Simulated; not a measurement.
# Functionals and the couplings of TiOs (Pm-3m), part 3 of 3

Each step names its level of theory.

So far, highest frequency, solved or plainly interpolated (cm⁻¹): step 3 (couplings at the supercell's wavevectors: Gaussian smearing …, PBEsol) 398; step 4 (PBEsol+U (U 4 eV), U eff Ti: 4.0 eV) 415; step 5 (r2SCAN, cutoff 500 eV) 414.

## (6) Couplings from displaced supercells: HSE06 at the same cell, Gaussian smearing of 0.4 eV

Displaced supercells give the couplings at their own wavevectors under any functional, without linear response.

This step: DFT HSE06, scalar-relativistic, plane waves, PAW.

input.yaml

```yaml
crystal:
  lattice:
    - [3.0606356518, 0.0, 0.0]
    - [0.0, 3.0606356518, 0.0]
    - [0.0, 0.0, 3.0606356518]
  atoms:
    - { symbol: Ti, position: [0.5, 0.5, 0.5] }
    - { symbol: Os, position: [0.0, 0.0, 0.0] }
kpoints:
  mp_grid: { grid: [6, 6, 6] }
hamiltonian:
  xc: hse06
scf:
  occupations: { method: gaussian, width: 0.4 }
output:
  eigenvalues: true
phonons:
  method: fd
  supercell: [2, 2, 2]
  temperatures: { t_max: 1000, t_step: 50 }
  qpath:
    path:
      - [[0.0, 0.0, 0.0], [0.0, 0.5, 0.0], [0.5, 0.5, 0.0], [0.0, 0.0, 0.0], [0.5, 0.5, 0.5], [0.0, 0.5, 0.0]]
      - [[0.5, 0.5, 0.5], [0.5, 0.5, 0.0]]
    npoints: 10
  commensurate_couplings: {}
```

Launch:

```sh
dft run input.yaml --threads 8 --pin off --max-ram 20480MiB --backend cpu --events-out ev --progress --plain --runs-dir out
```

Numbers of over 12 decimals in the logs are rounded to 6 here.

Log:

```text
band count auto-derived: 19 (N_el = 28.0; filled up to band 14; 18 by the electrons, moments and atoms)
[...]
Crystal: 16 atoms, lattice volume = 229.364 Å³
Basis set: ecut = 420 eV, 4457 PW (Γ), exchange–correlation on 135×135×135 points (27 copies of the dense FFT grid, shifted against one another)
Bands: 152, of which v1, the nominal top of the filled ones, is band 112 counted from 1 (111 counted from 0)
Symmetry: 384 space group operations
k-points: 4 of 27
[...]
SCF iter   1: F=—  HF=-111084.820083 eV  |F-HF|=—  |Δ(HF+E_count)|=         —  Δρ=9.29e-3  dr2=3.23e-1  ethr=1.77e-3  ⟨swp⟩=5.2  Hψ=2239  notcnv=0
[...]
SCF iter  10: F=-111084.783369 eV  HF=-111084.783369 eV  |F-HF|=1.46e-11  |Δ(HF+E_count)|=  1.46e-11  Δρ=1.30e-8  dr2=3.42e-13  ethr=3.98e-12 (applied; sched 1.00e-12)  ⟨swp⟩=2.0  Hψ=1085  notcnv=0
SCF 1 converged in 10 iterations: F = -111084.783369 eV  dr2 = 3.42e-13
[...]
Exchange kernel: α = 0.2500, screened, ω = 0.2079 Å⁻¹, Wigner–Seitz truncation, v(0) = 1043.1388 eV·Å³, q-mesh 3×3×3, nearest image of the exchange supercell L = 18.36 Å, pair-density grid 32×32×32, without the augmentation charges, whose exchange is taken in its separable form by FFT convolution over the k-point mesh (sized by the pseudopotential files, 45×45×45 at the most), smooth part of the exact exchange by density-matrix convolution
Frozen-core exchange: fock
[...]
SCF iter   9: F=-111093.747572 eV  HF=-111093.747579 eV  |F-HF|=6.08e-6  |Δ(HF+E_count)|=   3.41e-4  Δρ=4.25e-5  dr2=9.89e-5  ethr=2.00e-7  ⟨swp⟩=4.5  Hψ=1417  notcnv=0
SCF 2 stopped early in 9 iterations: F = -111093.747572 eV  dr2 = 9.89e-5
hybrid outer 1: dexx = +2.727e-1 eV, tail = 8.67e-4 eV
[...]
Frozen-core exchange: fock
SCF iter   1: F=—  HF=-111093.743326 eV  |F-HF|=—  |Δ(HF+E_count)|=         —  Δρ=2.21e-4  dr2=1.20e-4  ethr=1.93e-6  ⟨swp⟩=5.0  Hψ=1542  notcnv=0
[...]
SCF iter   7: F=-111093.743339 eV  HF=-111093.743339 eV  |F-HF|=6.66e-9  |Δ(HF+E_count)|=   2.63e-7  Δρ=2.30e-6  dr2=9.52e-9  ethr=5.56e-12 (applied; sched 1.00e-12)  ⟨swp⟩=5.0  Hψ=1400  notcnv=0
SCF 3 stopped early in 7 iterations: F = -111093.743339 eV  dr2 = 9.52e-9
hybrid outer 2: dexx = +6.136e-5 eV, tail = 2.73e-6 eV, Δε = 5.13e-3 eV (about 3.22e-4 eV left of the loop's levels)
[...]
Frozen-core exchange: fock
SCF iter   1: F=—  HF=-111093.743346 eV  |F-HF|=—  |Δ(HF+E_count)|=         —  Δρ=8.39e-6  dr2=2.19e-7  ethr=6.10e-9  ⟨swp⟩=5.2  Hψ=1398  notcnv=0
[...]
SCF iter   5: F=-111093.743346 eV  HF=-111093.743346 eV  |F-HF|=4.37e-11  |Δ(HF+E_count)|=   2.65e-8  Δρ=9.74e-8  dr2=3.98e-11  ethr=4.21e-12 (applied; sched 1.00e-12)  ⟨swp⟩=2.5  Hψ=1077  notcnv=0
SCF 4 converged in 5 iterations: F = -111093.743346 eV  dr2 = 3.98e-11
  Residual-converged pass: ⟨swp⟩=3.0  Hψ=1189  notcnv=0  max |occ|·‖R‖ = 1.6e-7 eV (tolerance 1.7e-7 eV)  dr2=3.92e-11  dr2_onsite=1.78e-12  max |Δocc| = 2.1e-13
[...]
Crystal: 2 atoms, lattice volume = 28.670 Å³
Basis set: ecut = 420 eV, 587 PW (Γ), exchange–correlation on 48×48×48 points (8 copies of the dense FFT grid, shifted against one another)
Bands: 19, of which v1, the nominal top of the filled ones, is band 14 counted from 1 (13 counted from 0)
Symmetry: 48 space group operations
k-points: 20 of 216
[...]
SCF iter   8: F=-13885.597916 eV  HF=-13885.597916 eV  |F-HF|=1.58e-10  |Δ(HF+E_count)|=  6.80e-10  Δρ=1.09e-6  dr2=2.25e-10  ethr=3.70e-11  ⟨swp⟩=4.3  Hψ=1074  notcnv=0
SCF 5 converged in 8 iterations: F = -13885.597916 eV  dr2 = 2.25e-10
[...]
Frozen-core exchange: fock
[...]
SCF iter   9: F=-13886.718571 eV  HF=-13886.718572 eV  |F-HF|=1.10e-6  |Δ(HF+E_count)|=   4.43e-6  Δρ=2.40e-5  dr2=1.07e-5  ethr=1.47e-7  ⟨swp⟩=3.4  Hψ=839  notcnv=0
SCF 6 stopped early in 9 iterations: F = -13886.718571 eV  dr2 = 1.07e-5
hybrid outer 1: dexx = +3.511e-2 eV, tail = 1.08e-4 eV
[...]
Frozen-core exchange: fock
SCF iter   1: F=—  HF=-13886.717915 eV  |F-HF|=—  |Δ(HF+E_count)|=         —  Δρ=2.32e-4  dr2=2.45e-5  ethr=1.93e-6  ⟨swp⟩=3.5  Hψ=916  notcnv=0
[...]
SCF 7 converged in 6 iterations: F = -13886.717916 eV  dr2 = 9.70e-9
[...]
Symmetry: 8 space group operations
k-points: 6 of 27 (time reversal used)
[...]
Frozen-core exchange: fock
[...]
SCF 8 stopped early in 8 iterations: F = -111093.743286 eV  dr2 = 1.92e-9
[...]
hybrid outer 1: dexx = +1.978e-5 eV, tail = 3.61e-8 eV
[...]
Frozen-core exchange: fock
[...]
SCF iter   6: F=-111093.743285 eV  HF=-111093.743285 eV  |F-HF|=1.46e-11  |Δ(HF+E_count)|=    0.00e0  Δρ=8.67e-8  dr2=3.52e-11  ethr=4.21e-12 (applied; sched 1.00e-12)  ⟨swp⟩=2.0  Hψ=1609  notcnv=0
SCF 9 converged in 6 iterations: F = -111093.743285 eV  dr2 = 3.52e-11
[...]
Frozen-core exchange: fock
SCF iter   1: F=—  HF=-111093.743285 eV  |F-HF|=—  |Δ(HF+E_count)|=         —  Δρ=1.17e-7  dr2=6.69e-11  ethr=5.56e-12 (applied; sched 1.00e-12)  ⟨swp⟩=7.8  Hψ=2079  notcnv=0
[...]
SCF iter   4: F=-111093.743285 eV  HF=-111093.743285 eV  |F-HF|=1.46e-11  |Δ(HF+E_count)|=  1.46e-11  Δρ=2.42e-8  dr2=1.68e-12  ethr=4.21e-12 (applied; sched 1.00e-12)  ⟨swp⟩=2.0  Hψ=1609  notcnv=0
SCF 10 converged in 4 iterations: F = -111093.743285 eV  dr2 = 1.68e-12
[...]
Symmetry: 4 space group operations
k-points: 8 of 27 (time reversal used)
[...]
Frozen-core exchange: fock
[...]
SCF iter   1: F=—  HF=-111093.743289 eV  |F-HF|=—  |Δ(HF+E_count)|=         —  Δρ=1.08e-4  dr2=3.33e-5  ethr=2.79e-9  ⟨swp⟩=5.0  Hψ=5642  notcnv=0
eigensolver tolerance schedule calibrated: the retry pair's looser diagonalisation under-reported the residual by θ = 0.80 (0.11/decade); ethr = c·dr2/N_el runs at the constant in force after the calibration composes with the one it found (an armed cap, an earlier calibration), c = 8.9e-2
SCF iter   2: F=—  HF=-111093.743299 eV  |F-HF|=—  |Δ(HF+E_count)|=   1.03e-5  Δρ=7.18e-5  dr2=2.85e-5  ethr=2.79e-9  ⟨swp⟩=4.2  Hψ=3079  notcnv=0
[...]
SCF iter   7: F=-111093.743297 eV  HF=-111093.743297 eV  |F-HF|=6.71e-9  |Δ(HF+E_count)|=   9.38e-8  Δρ=1.65e-6  dr2=8.72e-9  ethr=8.66e-11  ⟨swp⟩=3.8  Hψ=2466  notcnv=0
SCF 11 stopped early in 7 iterations: F = -111093.743297 eV  dr2 = 8.72e-9
[...]
hybrid outer 1: dexx = +2.280e-5 eV, tail = 6.67e-8 eV
[...]
Frozen-core exchange: fock
SCF iter   1: F=—  HF=-111093.743298 eV  |F-HF|=—  |Δ(HF+E_count)|=         —  Δρ=1.24e-6  dr2=5.01e-9  ethr=1.49e-10  ⟨swp⟩=6.1  Hψ=3157  notcnv=0
[...]
SCF iter   9: F=-111093.743298 eV  HF=-111093.743298 eV  |F-HF|=1.46e-11  |Δ(HF+E_count)|=  4.37e-11  Δρ=1.19e-8  dr2=3.57e-13  ethr=4.21e-12 (applied; sched 1.00e-12)  ⟨swp⟩=2.0  Hψ=2140  notcnv=0
SCF 12 converged in 9 iterations: F = -111093.743298 eV  dr2 = 3.57e-13
[...]
Frozen-core exchange: fock
SCF iter   1: F=—  HF=-111093.743298 eV  |F-HF|=—  |Δ(HF+E_count)|=         —  Δρ=3.61e-8  dr2=3.64e-12  ethr=6.10e-12 (applied; sched 1.00e-12)  ⟨swp⟩=7.2  Hψ=2863  notcnv=0
[...]
SCF iter   4: F=-111093.743298 eV  HF=-111093.743298 eV  |F-HF|=1.46e-11  |Δ(HF+E_count)|=  3.20e-10  Δρ=1.10e-8  dr2=7.15e-13  ethr=4.21e-12 (applied; sched 1.00e-12)  ⟨swp⟩=2.0  Hψ=2140  notcnv=0
SCF 13 converged in 4 iterations: F = -111093.743298 eV  dr2 = 7.15e-13
[...]
hybrid SCF converged: 3 outer / 21 inner (+10 warm-up), last move |dexx| = 5.61e-8 eV, tail = 4.12e-10 eV
Stability not checked: this state was not tested for a lower state beside it, because the functional holds exact exchange (a hybrid, or Hartree-Fock), whose exchange loop this test does not read (fock_operator; see scf.lower_state_search)
Free energy (F): -111093.743346 eV
Frozen-core exchange: fock
[...]
Internal energy: -111093.622360 eV  (E = F + TS)
E sigma→0 (E₀):  -111093.682853 eV
Entropy (-TS):   -0.120986 eV (-7.562 meV/atom)
Fermi energy:    20.975961 eV
[...]
--- Band table (eV) ---
  k-point 0: bands = [... 108 lower, 20.2230, 21.3356, 21.3356, 21.3356, 21.3356, 21.3356, 21.3356, 21.6836, ... 36 higher]
  k-point 1: bands = [... 108 lower, 20.1825, 20.1825, 20.4071, 20.4071, 21.1248, 21.3988, 21.3988, 21.9315, ... 36 higher]
  k-point 2: bands = [... 108 lower, 19.2239, 19.4790, 19.7365, 19.7365, 21.7861, 21.7861, 22.0200, 22.0882, ... 36 higher]
  k-point 3: bands = [... 108 lower, 18.2755, 18.2755, 18.2755, 18.9308, 22.4287, 22.5514, 22.5514, 22.5514, ... 36 higher]
[...]
ASR residual: 7.912e-4 → 0.000e0 eV/Å²; symmetrization residual: 1.613e-5 eV/Å²
  largest component of a force at the reference: 2.0e-23 eV/Å
  ASR residual per site (eV/Å²): 7.14e-5 7.91e-4
  Γ frequencies (cm⁻¹): 0.00 0.00 0.00 239.09 239.09 239.09
[...]
--- Electron–phonon couplings at the supercell's wavevectors ---
  state of the semilocal parent: not shown to be the lowest (no lower one is searched for)
[...]
width 0.262 eV: couplings over the semilocal parent's, under its weights: 1.3730
[...]
width 0.524 eV: couplings over the semilocal parent's, under its weights: 1.4089
[...]
```

Run time: 5.7 min. Hardware: 8 threads of Arm Neoverse N1, shared host; peak memory 3.5 GiB; 41 min of CPU time.

This step gave:

| Property | Result |
| --- | --- |
| zero point energy | 0.08450 eV/cell |
| highest frequency, solved or plainly interpolated | 430.7 cm⁻¹ |
| Debye temperature (second moment) | 447 K |

At the supercell's wavevectors; few wavevectors, no converged lambda. Couplings at the supercell's wavevectors:

| channel | q1 | q2 | q3 | star | mode | omega (meV) | lambda, width 0.262 eV | lambda, width 0.524 eV | <D²> (eV/Å)², width 0.262 eV | <D²> (eV/Å)², width 0.524 eV | hybrid_lambda_w1 | parent_lambda_w1 | hybrid_lambda_w2 | parent_lambda_w2 |
| --- | --- | --- | --- | --- | --- | --- | --- | --- | --- | --- | --- | --- | --- | --- |
| 1 | 0 | 0 | 0 | 1 | 4 | 29.64 | 9.72e-7 | 0.01602 | 9.58e-6 | 0.2618 | 0.008428 | 0.0054 | 0.09839 | 0.06299 |
| 1 | 0 | 0 | 0 | 1 | 5 | 29.64 | 9.72e-7 | 0.01602 | 9.58e-6 | 0.2618 | 0.008428 | 0.0054 | 0.09839 | 0.06299 |
| 1 | 0 | 0 | 0 | 1 | 6 | 29.64 | 9.72e-7 | 0.01602 | 9.58e-6 | 0.2618 | 0.008428 | 0.0054 | 0.09839 | 0.06299 |
| 1 | 0 | 0 | 0.5 | 3 | 1 | 18.31 | 3.56e-7 | 5.74e-4 | 0.001192 | 0.03157 | 2.22e-5 | 1.41e-4 | 0.01496 | 0.01098 |
| 1 | 0 | 0 | 0.5 | 3 | 2 | 18.31 | 3.56e-7 | 5.74e-4 | 0.001192 | 0.03157 | 2.22e-5 | 1.41e-4 | 0.01496 | 0.01098 |
| 1 | 0 | 0 | 0.5 | 3 | 3 | 23.93 | 1.13e-5 | 0.005361 | 0.06431 | 0.5038 | 0.01382 | 0.01244 | 0.02478 | 0.02104 |
| 1 | 0 | 0 | 0.5 | 3 | 4 | 28.02 | 6.11e-4 | 0.05302 | 1.205 | 1.72 | 0.07298 | 0.03864 | 0.07218 | 0.04196 |
| 1 | 0 | 0 | 0.5 | 3 | 5 | 28.02 | 6.11e-4 | 0.05302 | 1.205 | 1.72 | 0.07298 | 0.03864 | 0.07218 | 0.04196 |
| 1 | 0 | 0 | 0.5 | 3 | 6 | 53.39 | 1.81e-4 | 0.01337 | 1.296 | 1.574 | 0.01893 | 0.01685 | 0.0184 | 0.01559 |
| 1 | 0 | 0.5 | 0.5 | 3 | 1 | 19.21 | 8.55e-9 | 0.005141 | 6.57e-7 | 0.2096 | 4.61e-4 | 2.28e-4 | 0.04329 | 0.02314 |
| 1 | 0 | 0.5 | 0.5 | 3 | 2 | 21.61 | 0.009277 | 0.01265 | 0.7865 | 0.5688 | 0.01907 | 0.02055 | 0.02184 | 0.01929 |
| 1 | 0 | 0.5 | 0.5 | 3 | 3 | 21.61 | 0.009277 | 0.01265 | 0.7865 | 0.5688 | 0.01907 | 0.02055 | 0.02184 | 0.01929 |
| 1 | 0 | 0.5 | 0.5 | 3 | 4 | 29.29 | 2.30e-6 | 0.01732 | 1.03e-4 | 0.4133 | 0.05506 | 0.05012 | 0.119 | 0.08998 |
| 1 | 0 | 0.5 | 0.5 | 3 | 5 | 40.76 | 1.08e-4 | 0.003061 | 0.009739 | 0.1469 | 0.001758 | 0.00184 | 0.0165 | 0.01191 |
| 1 | 0 | 0.5 | 0.5 | 3 | 6 | 40.76 | 1.08e-4 | 0.003061 | 0.009739 | 0.1469 | 0.001758 | 0.00184 | 0.0165 | 0.01191 |
| 1 | 0.5 | 0.5 | 0.5 | 1 | 1 | 24.47 | 0.001264 | 0.02787 | 0.6294 | 1.481 | 0.02376 | 0.02107 | 0.03781 | 0.03246 |
| 1 | 0.5 | 0.5 | 0.5 | 1 | 2 | 24.47 | 0.001264 | 0.02787 | 0.6294 | 1.481 | 0.02376 | 0.02107 | 0.03781 | 0.03246 |
| 1 | 0.5 | 0.5 | 0.5 | 1 | 3 | 24.47 | 0.001264 | 0.02787 | 0.6294 | 1.481 | 0.02376 | 0.02107 | 0.03781 | 0.03246 |
| 1 | 0.5 | 0.5 | 0.5 | 1 | 4 | 39.99 | 0.004258 | 0.03234 | 1.425 | 1.155 | 0.105 | 0.07247 | 0.07717 | 0.06199 |
| 1 | 0.5 | 0.5 | 0.5 | 1 | 5 | 39.99 | 0.004258 | 0.03234 | 1.425 | 1.155 | 0.105 | 0.07247 | 0.07717 | 0.06199 |
| 1 | 0.5 | 0.5 | 0.5 | 1 | 6 | 39.99 | 0.004258 | 0.03234 | 1.425 | 1.155 | 0.105 | 0.07247 | 0.07717 | 0.06199 |

Among the solved wavevectors the lowest mode, translations apart, is 148 cm⁻¹, so these are real on this k mesh.

## (7) Results

* phonon run of the rows without a label of their own: PBEsol, supercell 2×2×2, k 8×8×8, scattering 16×16×16
* softest mode on the q mesh: 141 cm⁻¹ at q = (0.5, 0, 0)
* highest frequency, solved or plainly interpolated: 398 cm⁻¹
* mean coupling λ at the supercell's wavevectors, PBEsol, k 8×8×8, width 0.393 eV: 0.186; 0.192 on the denser mesh 16×16×16
* mean coupling λ at the supercell's wavevectors, PBEsol+U, k 8×8×8, width 0.393 eV: 0.196
* mean coupling λ at the supercell's wavevectors, r2SCAN, k 8×8×8, width 0.393 eV: 0.189
* mean coupling λ at the supercell's wavevectors, HSE06, k 6×6×6, width 0.524 eV: 0.103

**Reading.** Couplings at a small supercell's wavevectors rest on few pairs of levels; they show trends and are no converged coupling constant. These means stand on unlike meshes and widths, so they do not show the effect of the functional; a hybrid run's own comparison with its semilocal parent, in its log and table, does. Spin–orbit coupling, left out here, matters for Os. The phonon runs are not spin-polarised.

[Logs are printed without paths, hosts, clocks, repeated set-up lines and the standing remarks that a program may print on its own settings, such as how far it seeks lower states.]

[Hosts, paths, dates, database ids (printed as entryN), source tags and the programs' standing remarks are cut or masked in the printed files.]
